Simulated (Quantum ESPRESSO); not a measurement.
# How uniaxial strain moves the moments of CaFeAsF

How does uniaxial strain change the magnetic state of CaFeAsF?

Calculated with Quantum ESPRESSO 7.5; LDA; plane waves with GBRV 1.5 LDA potentials, no spin-orbit coupling.

## (1) Set-up

The structure is orthorhombic, space group Pmmn (No. 59). Conventional cell: a = 3.933 Å, b = 3.981 Å, c = 9.019 Å, α = 90.00°, β = 90.00°, γ = 90.00°. Ca has 4 F at 2.36 to 2.37 Å and 4 As at 3.21 Å nearest. Nearest to Fe lie 4 As at 2.51 to 2.62 Å and 4 Fe at 2.80 Å. Nearest to As lie 4 Fe at 2.51 to 2.62 Å and 4 Ca at 3.21 Å. Nearest to F lie 4 Ca at 2.36 to 2.37 Å. Farther neighbours and most contacts between anions are not listed.

The cell comes from Materials Project 2023-11-01, a database of computed structures, and need not be the stable phase.

## (2) Factor along z 0.94, ferro ++

Lengths along Cartesian z scale by the factor. Atoms keep their fractional places. Seeded atoms are those given a starting moment.

pw.in reads:

```
&CONTROL
  calculation = 'scf'
  prefix = 'pwscf'
  outdir = './tmp'
  pseudo_dir = './pseudo'
  disk_io = 'nowf'
  tprnfor = .true.
  tstress = .true.
/
&SYSTEM
  ibrav = 0
  nat = 8
  ntyp = 4
  ecutwfc = 40
  ecutrho = 280
  nbnd = 53
  occupations = 'smearing'
  smearing = 'fd'
  degauss = 0.00367493
  nspin = 2
  starting_magnetization(1) = 0
  starting_magnetization(2) = 0.175
  starting_magnetization(3) = 0
  starting_magnetization(4) = 0
/
&ELECTRONS
  conv_thr = 1.6d-08
  electron_maxstep = 150
  mixing_beta = 0.3
/
ATOMIC_SPECIES
Ca     40.0780 ca_lda_v1.uspp.F.UPF
Fe     55.8450 fe_lda_v1.5.uspp.F.UPF
As     74.9216 as_lda_v1.uspp.F.UPF
F      18.9984 f_lda_v1.4.uspp.F.UPF
CELL_PARAMETERS angstrom
   3.9333360000    0.0000000000    0.0000000000
   0.0000000000    3.9812760000    0.0000000000
   0.0000000000    0.0000000000    8.4777829200
ATOMIC_POSITIONS crystal
Ca      0.5000000000    0.0000000000    0.1440950000
Ca      0.0000000000    0.5000000000    0.8559050000
Fe      0.5000000000    0.5000000000    0.4918570000
Fe      0.0000000000    0.0000000000    0.5081430000
As      0.5000000000    0.0000000000    0.6809000000
As      0.0000000000    0.5000000000    0.3191000000
F       0.5000000000    0.5000000000    0.0005490000
F       0.0000000000    0.0000000000    0.9994510000
K_POINTS automatic
8 8 4 0 0 0
```

Command:

```
OMP_NUM_THREADS=1 mpirun -n 4 pw.x -nk 4 -in pw.in > pw.out
```

The program printed:

```text
Program PWSCF v.7.5 starts

     Message from routine setup:
     using ibrav=0 with symmetry is DISCOURAGED, use correct ibrav instead

     K-points division:     npool     =       4
     Subspace diagonalization in iterative solution of the eigenvalue problem:

     bravais-lattice index     =            0
     lattice parameter (alat)  =       7.4329  a.u.
     unit-cell volume          =     895.9055 (a.u.)^3
     number of atoms/cell      =            8
     number of atomic types    =            4
     number of electrons       =        76.00
     number of Kohn-Sham states=           53
     kinetic-energy cutoff     =      40.0000  Ry
     charge density cutoff     =     280.0000  Ry
     scf convergence threshold =      1.6E-08
     mixing beta               =       0.3000
     number of iterations used =            8  plain     mixing
     Exchange-correlation=  SLA  PZ   NOGX NOGC
                           (   1   1   0   0   0   0   0)

     celldm(1)=   7.432928  celldm(2)=   0.000000  celldm(3)=   0.000000
     celldm(4)=   0.000000  celldm(5)=   0.000000  celldm(6)=   0.000000

     crystal axes: (cart. coord. in units of alat)
               a(1) = (   1.000000   0.000000   0.000000 )
               a(2) = (   0.000000   1.012188   0.000000 )
               a(3) = (   0.000000   0.000000   2.155367 )

     reciprocal axes: (cart. coord. in units 2 pi/alat)
               b(1) = (  1.000000  0.000000  0.000000 )
               b(2) = (  0.000000  0.987959  0.000000 )
               b(3) = (  0.000000  0.000000  0.463958 )

     PseudoPot. # 1 for Ca read from file:
     ca_lda_v1.uspp.F.UPF
     Pseudo is Ultrasoft + core correction, Zval = 10.0

     PseudoPot. # 2 for Fe read from file:
     fe_lda_v1.5.uspp.F.UPF
     Pseudo is Ultrasoft + core correction, Zval = 16.0

     PseudoPot. # 3 for As read from file:
     as_lda_v1.uspp.F.UPF
     Pseudo is Ultrasoft + core correction, Zval =  5.0

     PseudoPot. # 4 for F  read from file:
     f_lda_v1.4.uspp.F.UPF
     Pseudo is Ultrasoft, Zval =  7.0

     atomic species   valence    mass     pseudopotential
     Ca               10.00    40.07800     Ca( 1.00)
     Fe               16.00    55.84500     Fe( 1.00)
     As                5.00    74.92160     As( 1.00)
     F                 7.00    18.99840     F ( 1.00)

     Starting magnetic structure
     atomic species   magnetization
     Ca              0.000
     Fe              0.175
     As              0.000
     F               0.000

      8 Sym. Ops., with inversion, found ( 4 have fractional translation)

   Cartesian axes

     site n.     atom                  positions (alat units)
         1        Ca     tau(   1) = (   0.5000000   0.0000000   0.3105776  )
         2        Ca     tau(   2) = (   0.0000000   0.5060941   1.8447895  )
         3        Fe     tau(   3) = (   0.5000000   0.5060941   1.0601324  )
         4        Fe     tau(   4) = (   0.0000000   0.0000000   1.0952347  )
         5        As     tau(   5) = (   0.5000000   0.0000000   1.4675894  )
         6        As     tau(   6) = (   0.0000000   0.5060941   0.6877776  )
         7        F      tau(   7) = (   0.5000000   0.5060941   0.0011833  )
         8        F      tau(   8) = (   0.0000000   0.0000000   2.1541838  )

     number of k points=    75  Fermi-Dirac smearing, width (Ry)=  0.0037
                       cart. coord. in units 2pi/alat
        k(    1) = (   0.0000000   0.0000000   0.0000000), wk =   0.0039062
        k(    2) = (   0.0000000   0.0000000   0.1159895), wk =   0.0078125
        k(    3) = (   0.0000000   0.0000000  -0.2319790), wk =   0.0039062
        k(    4) = (   0.0000000   0.1234948   0.0000000), wk =   0.0078125
        k(    5) = (   0.0000000   0.1234948   0.1159895), wk =   0.0156250
        [... 70 further k-points ...]

     Dense  grid:    70867 G-vectors     FFT dimensions: (  40,  48,  90)

     Smooth grid:    30627 G-vectors     FFT dimensions: (  30,  32,  72)

     Check: negative core charge=   -0.000015
     Generating pointlists ...
     new r_m :   0.2431 (alat units)  1.8066 (a.u.) for type    1
     new r_m :   0.2572 (alat units)  1.9114 (a.u.) for type    2
     new r_m :   0.2572 (alat units)  1.9114 (a.u.) for type    3
     new r_m :   0.2431 (alat units)  1.8066 (a.u.) for type    4

     Initial potential from superposition of free atoms

     starting charge      73.9901, renormalised to      76.0000
     Starting wfcs are   62 randomized atomic wfcs

     Self-consistent Calculation

     iteration #  1     ecut=    40.00 Ry     beta= 0.30
     Davidson diagonalization with overlap
     ethr =  1.00E-02,  avg # of iterations =  5.1

     total energy              =    -793.39406704 Ry
     estimated scf accuracy    <      77.41682169 Ry

     total magnetization       =     0.27 Bohr mag/cell
     absolute magnetization    =     0.84 Bohr mag/cell

     iteration #  2     ecut=    40.00 Ry     beta= 0.30
     Davidson diagonalization with overlap
     ethr =  1.00E-02,  avg # of iterations =  6.6

     total energy              =    -814.66437046 Ry
     estimated scf accuracy    <     353.36495692 Ry

     total magnetization       =    -0.01 Bohr mag/cell
     absolute magnetization    =     0.13 Bohr mag/cell

     [... further iterations left out ...]

     iteration # 19     ecut=    40.00 Ry     beta= 0.30
     Davidson diagonalization with overlap
     ethr =  8.02E-11,  avg # of iterations =  4.4

     total energy              =    -827.85865763 Ry
     estimated scf accuracy    <       0.00000003 Ry

     total magnetization       =     4.55 Bohr mag/cell
     absolute magnetization    =     4.88 Bohr mag/cell

     iteration # 20     ecut=    40.00 Ry     beta= 0.30
     Davidson diagonalization with overlap
     ethr =  4.10E-11,  avg # of iterations =  2.0

     Magnetic moment per site  (integrated on atomic sphere of radius R)
     atom   1 (R=0.243)  charge=  7.5327  magn=  0.0032
     atom   2 (R=0.243)  charge=  7.5327  magn=  0.0032
     atom   3 (R=0.257)  charge= 14.2654  magn=  2.2492
     atom   4 (R=0.257)  charge= 14.2654  magn=  2.2492
     atom   5 (R=0.257)  charge=  2.7258  magn= -0.0420
     atom   6 (R=0.257)  charge=  2.7258  magn= -0.0420
     atom   7 (R=0.243)  charge=  7.0135  magn=  0.0000
     atom   8 (R=0.243)  charge=  7.0135  magn=  0.0000

     End of self-consistent calculation

     Number of k-points >= 100: set verbosity='high' to print the bands.

     the Fermi energy is     9.4312 ev

!    total energy              =    -827.85865764 Ry
     estimated scf accuracy    <          3.9E-09 Ry
     smearing contrib. (-TS)   =      -0.00360312 Ry
     internal energy E=F+TS    =    -827.85505452 Ry

     The total energy is F=E-TS. E is the sum of the following terms:
     one-electron contribution =    -499.84849255 Ry
     hartree contribution      =     280.23745858 Ry
     xc contribution           =    -161.79886889 Ry
     ewald contribution        =    -446.44515166 Ry

     total magnetization       =     4.55 Bohr mag/cell
     absolute magnetization    =     4.88 Bohr mag/cell

     convergence has been achieved in  20 iterations

     Forces acting on atoms (cartesian axes, Ry/au):

     atom    1 type  1   force =     0.00000000    0.00000000    0.00434694
     atom    2 type  1   force =     0.00000000    0.00000000   -0.00434694
     atom    3 type  2   force =     0.00000000    0.00000000    0.01673269
     atom    4 type  2   force =     0.00000000    0.00000000   -0.01673269
     atom    5 type  3   force =     0.00000000    0.00000000   -0.05071920
     atom    6 type  3   force =     0.00000000    0.00000000    0.05071920
     atom    7 type  4   force =     0.00000000    0.00000000   -0.00047461
     atom    8 type  4   force =     0.00000000    0.00000000    0.00047461

     Total force =     0.075783     Total SCF correction =     0.000136

     Computing stress (Cartesian axis) and pressure

          total   stress  (Ry/bohr**3)                   (kbar)     P=     -105.46
  -0.00073397   0.00000000   0.00000000         -107.97        0.00        0.00
   0.00000000  -0.00088317   0.00000000            0.00     -129.92        0.00
   0.00000000   0.00000000  -0.00053364            0.00        0.00      -78.50

=------------------------------------------------------------------------------=
   JOB DONE.
=------------------------------------------------------------------------------=
```

Wall time 5.5 min (4 MPI ranks of Arm Neoverse V1, shared host); peak memory 1.1 GiB; 22 min of CPU time.

Spin moment in the atom's sphere by atom:

| atom | spin moment in the atom's sphere (μB) |
| --- | --- |
| Ca1 | 0.00 |
| Ca2 | 0.00 |
| Fe3 | 2.25 |
| Fe4 | 2.25 |
| As5 | -0.04 |
| As6 | -0.04 |
| F7 | 0.00 |
| F8 | 0.00 |

Numbers from this step:

```
smearing term TS       : 0.04902 eV
pressure               : -10.55 GPa
magnetization          : 4.546 μB
absolute magnetization : 4.884 μB
final state            : ferromagnetic
```

## (3) Factor along z 0.94, antiferro +-

Changes to pw.in since step 2:

```diff
@@ -12,6 +12,6 @@
   nat = 8
-  ntyp = 4
+  ntyp = 5
   ecutwfc = 40
   ecutrho = 280
-  nbnd = 53
+  nbnd = 50
   occupations = 'smearing'
@@ -22,4 +22,5 @@
   starting_magnetization(2) = 0.175
-  starting_magnetization(3) = 0
+  starting_magnetization(3) = -0.175
   starting_magnetization(4) = 0
+  starting_magnetization(5) = 0
 /
@@ -32,3 +33,4 @@
 Ca     40.0780 ca_lda_v1.uspp.F.UPF
-Fe     55.8450 fe_lda_v1.5.uspp.F.UPF
+Fe1    55.8450 fe_lda_v1.5.uspp.F.UPF
+Fe2    55.8450 fe_lda_v1.5.uspp.F.UPF
 As     74.9216 as_lda_v1.uspp.F.UPF
@@ -42,4 +44,4 @@
 Ca      0.0000000000    0.5000000000    0.8559050000
-Fe      0.5000000000    0.5000000000    0.4918570000
-Fe      0.0000000000    0.0000000000    0.5081430000
+Fe1     0.5000000000    0.5000000000    0.4918570000
+Fe2     0.0000000000    0.0000000000    0.5081430000
 As      0.5000000000    0.0000000000    0.6809000000
```

The program printed:

```text
     [... lines left out ...]
Program PWSCF v.7.5 starts
     [... lines left out ...]
     number of atoms/cell      =            8
     [... lines left out ...]
     number of electrons       =        76.00
     number of Kohn-Sham states=           50
     kinetic-energy cutoff     =      40.0000  Ry
     charge density cutoff     =     280.0000  Ry
     scf convergence threshold =      1.6E-08
     [... lines left out ...]
      4 Sym. Ops. (no inversion) found
     [... lines left out ...]
     number of k points=    75  Fermi-Dirac smearing, width (Ry)=  0.0037
     [... lines left out ...]
     iteration # 22     ecut=    40.00 Ry     beta= 0.30
     [... lines left out ...]
     Magnetic moment per site  (integrated on atomic sphere of radius R)
     atom   1 (R=0.243)  charge=  7.5297  magn=  0.0003
     atom   2 (R=0.243)  charge=  7.5305  magn= -0.0003
     atom   3 (R=0.257)  charge= 14.2750  magn=  2.1828
     atom   4 (R=0.257)  charge= 14.2752  magn= -2.1829
     atom   5 (R=0.257)  charge=  2.7315  magn=  0.0040
     atom   6 (R=0.257)  charge=  2.7310  magn= -0.0040
     atom   7 (R=0.243)  charge=  7.0139  magn= -0.0033
     atom   8 (R=0.243)  charge=  7.0133  magn=  0.0033
     [... lines left out ...]
     the Fermi energy is     9.5878 ev
!    total energy              =    -827.87858502 Ry
     estimated scf accuracy    <       0.00000001 Ry
     smearing contrib. (-TS)   =      -0.00341562 Ry
     [... lines left out ...]
     total magnetization       =    -0.00 Bohr mag/cell
     absolute magnetization    =     4.83 Bohr mag/cell
     convergence has been achieved in  22 iterations
     [... lines left out ...]
     Total force =     0.108652     Total SCF correction =     0.000100
     [... lines left out ...]
          total   stress  (Ry/bohr**3)                   (kbar)     P=     -108.51
     [... lines left out ...]
```

Wall time 5.4 min (4 MPI ranks); peak memory 1.1 GiB; 21 min of CPU time.

Spin moment in the atom's sphere by atom:

| atom | spin moment in the atom's sphere (μB) |
| --- | --- |
| Ca1 | 0.00 |
| Ca2 | 0.00 |
| Fe3 | 2.18 |
| Fe4 | -2.18 |
| As5 | 0.00 |
| As6 | 0.00 |
| F7 | 0.00 |
| F8 | 0.00 |

Read from the output:

```yaml
smearing_term_ts: 0.04647 eV
pressure: -10.85 GPa
magnetization: 0 μB
absolute_magnetization: 4.833 μB
final_state: antiferromagnetic
```

## (4) Factor along z 0.94, no spin polarisation

Changes to pw.in since step 3:

```diff
@@ -12,3 +12,3 @@
   nat = 8
-  ntyp = 5
+  ntyp = 4
   ecutwfc = 40
@@ -19,8 +19,2 @@
   degauss = 0.00367493
-  nspin = 2
-  starting_magnetization(1) = 0
-  starting_magnetization(2) = 0.175
-  starting_magnetization(3) = -0.175
-  starting_magnetization(4) = 0
-  starting_magnetization(5) = 0
 /
@@ -33,4 +27,3 @@
 Ca     40.0780 ca_lda_v1.uspp.F.UPF
-Fe1    55.8450 fe_lda_v1.5.uspp.F.UPF
-Fe2    55.8450 fe_lda_v1.5.uspp.F.UPF
+Fe     55.8450 fe_lda_v1.5.uspp.F.UPF
 As     74.9216 as_lda_v1.uspp.F.UPF
@@ -44,4 +37,4 @@
 Ca      0.0000000000    0.5000000000    0.8559050000
-Fe1     0.5000000000    0.5000000000    0.4918570000
-Fe2     0.0000000000    0.0000000000    0.5081430000
+Fe      0.5000000000    0.5000000000    0.4918570000
+Fe      0.0000000000    0.0000000000    0.5081430000
 As      0.5000000000    0.0000000000    0.6809000000
```

The program printed:

```text
     [... lines left out ...]
Program PWSCF v.7.5 starts
     [... lines left out ...]
     number of atoms/cell      =            8
     [... lines left out ...]
     number of electrons       =        76.00
     number of Kohn-Sham states=           50
     kinetic-energy cutoff     =      40.0000  Ry
     charge density cutoff     =     280.0000  Ry
     scf convergence threshold =      1.6E-08
     [... lines left out ...]
      8 Sym. Ops., with inversion, found ( 4 have fractional translation)
     [... lines left out ...]
     number of k points=    75  Fermi-Dirac smearing, width (Ry)=  0.0037
     [... lines left out ...]
     iteration # 16     ecut=    40.00 Ry     beta= 0.30
     [... lines left out ...]
     the Fermi energy is     9.4618 ev
!    total energy              =    -827.85143048 Ry
     estimated scf accuracy    <          3.7E-09 Ry
     smearing contrib. (-TS)   =      -0.00334063 Ry
     [... lines left out ...]
     convergence has been achieved in  16 iterations
     [... lines left out ...]
     Total force =     0.162526     Total SCF correction =     0.000115
     [... lines left out ...]
          total   stress  (Ry/bohr**3)                   (kbar)     P=     -146.69
     [... lines left out ...]
```

Wall time 2.2 min (4 MPI ranks); peak memory 0.79 GiB; 8.8 min of CPU time.

Read from the output:

| Item | Value |
| --- | --- |
| smearing term TS | 0.04545 eV |
| pressure | -14.67 GPa |
| final state | non-magnetic (no spin polarisation) |

(Continued in part 2 of 2.)

[Logs and program files are shortened in this print: banners, set-up blocks, solver, clock and traceback lines can be left out without a mark of their own.]

[Logs are printed without paths, hosts, clocks, repeated set-up lines and the standing remarks that a program may print on its own settings, such as how far it seeks lower states.]

[Hosts, paths, dates, database ids (printed as entryN), source tags and the programs' standing remarks are cut or masked in the printed files.]

[Where a cell is said to come from a database of computed structures, the database is the Materials Project.]
